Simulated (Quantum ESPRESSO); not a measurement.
Records of electronic-structure calculations.

```xyz
3
Lattice="3.170 0.000 0.000 -1.585 2.746 0.000 0.000 0.000 3.540" Properties=species:S:1:pos:R:3 pbc="T T T" subject="ZrB2 (P6/mmm): phonons by linear response" method="DFT PBE, scalar-relativistic, plane waves, GBRV ultrasoft pseudopotentials" program="Quantum ESPRESSO 7.5" settings_of_one_run="cutoff 40 Ry, 15×15×10 k-mesh, Marzari-Vanderbilt occupations, smearing width 0.02 Ry, response threshold 1.00e-18, electron phonon on, 3×3×2 q-mesh" notes="These are harmonic frequencies at zero temperature: anharmonic shifts and linewidths and thermal expansion are left out. In a metal the frequencies hang on the k mesh and the smearing, most of all near Kohn anomalies. The q mesh stands for a supercell only 7.1 Å across, so branches between the solved wavevectors are rough." space_group_after_relaxation="P6/mmm" volume_per_atom="10.3 Å³" highest_optical_zone_centre_mode_no_lo_to_term="768.5 cm⁻¹" lowest_optical_zone_centre_mode="450.4 cm⁻¹" q_mesh="3×3×2" lowest_mode_on_the_q_mesh_acoustic_ones_at_the_zone_centre_apart="201.0 cm⁻¹" zero_point_energy_per_atom="89.1 meV" heat_capacity_at_300_k="16.2 J/(mol atoms K)" vibrational_entropy_at_300_k="12.2 J/(mol atoms K)" imaginary_modes_on_the_q_mesh="none"
Zr    0.000    0.000    0.000
B     0.000    1.830    1.770
B     1.585    0.915    1.770
```

Measured cost of this study's runs, whether or not they are used above (PBE, ZrB2, 3 atoms), on shared hosts:

| program | run | k-mesh | cutoff | q-mesh | hardware | runs | wall time |
| --- | --- | --- | --- | --- | --- | --- | --- |
| Quantum ESPRESSO's pw.x | SCF | 6×6×6 | 40 Ry | – | 4 MPI ranks of AMD EPYC 7R13 (Zen 3) | 1 | 2.1 s |
| Quantum ESPRESSO's pw.x | cell relaxation | 15×15×10 | 48 Ry | – | 4 MPI ranks of AMD EPYC 7R13 (Zen 3) | 1 | 33 s |
| Quantum ESPRESSO's pw.x | SCF | 15×15×10 | 40 Ry | – | 4 MPI ranks of AMD EPYC 7R13 (Zen 3) | 4 | 6 to 18 s each |
| Quantum ESPRESSO's pw.x | SCF | 30×30×20 | 40 Ry | – | 4 MPI ranks of AMD EPYC 7R13 (Zen 3) | 1 | 24 s |
| Quantum ESPRESSO's ph.x | phonons by linear response | 15×15×10 | 40 Ry | 3×3×2 | 4 MPI ranks of AMD EPYC 7R13 (Zen 3) | 1 | 23 min |
| Quantum ESPRESSO's q2r.x | real-space force constants | 15×15×10 | 40 Ry | 3×3×2 | 1 thread of AMD EPYC 7R13 (Zen 3) | 1 | 0.65 s |
| Quantum ESPRESSO's matdyn.x | phonon dispersion | 15×15×10 | 40 Ry | 3×3×2 | 1 thread of AMD EPYC 7R13 (Zen 3) | 1 | 0.6 s |
| Quantum ESPRESSO's matdyn.x | phonon density of states, Eliashberg function | 15×15×10 | 40 Ry | 3×3×2 | 1 thread of AMD EPYC 7R13 (Zen 3) | 1 | 58 s |
| Quantum ESPRESSO's dynmat.x | zone-centre modes, IR and Raman | 15×15×10 | 40 Ry | – | 1 thread of AMD EPYC 7R13 (Zen 3) | 1 | 0.59 s |

Each time is that of one step. Some steps read the files of earlier runs, which need not all be listed here.

[Host names and launcher messages were left out of these logs when they were recorded.]

[Logs are printed without paths, hosts, clocks, repeated set-up lines and the standing remarks that a program may print on its own settings, such as how far it seeks lower states.]

[Hosts, paths, dates, database ids (printed as entryN), source tags and the programs' standing remarks are cut or masked in the printed files.]
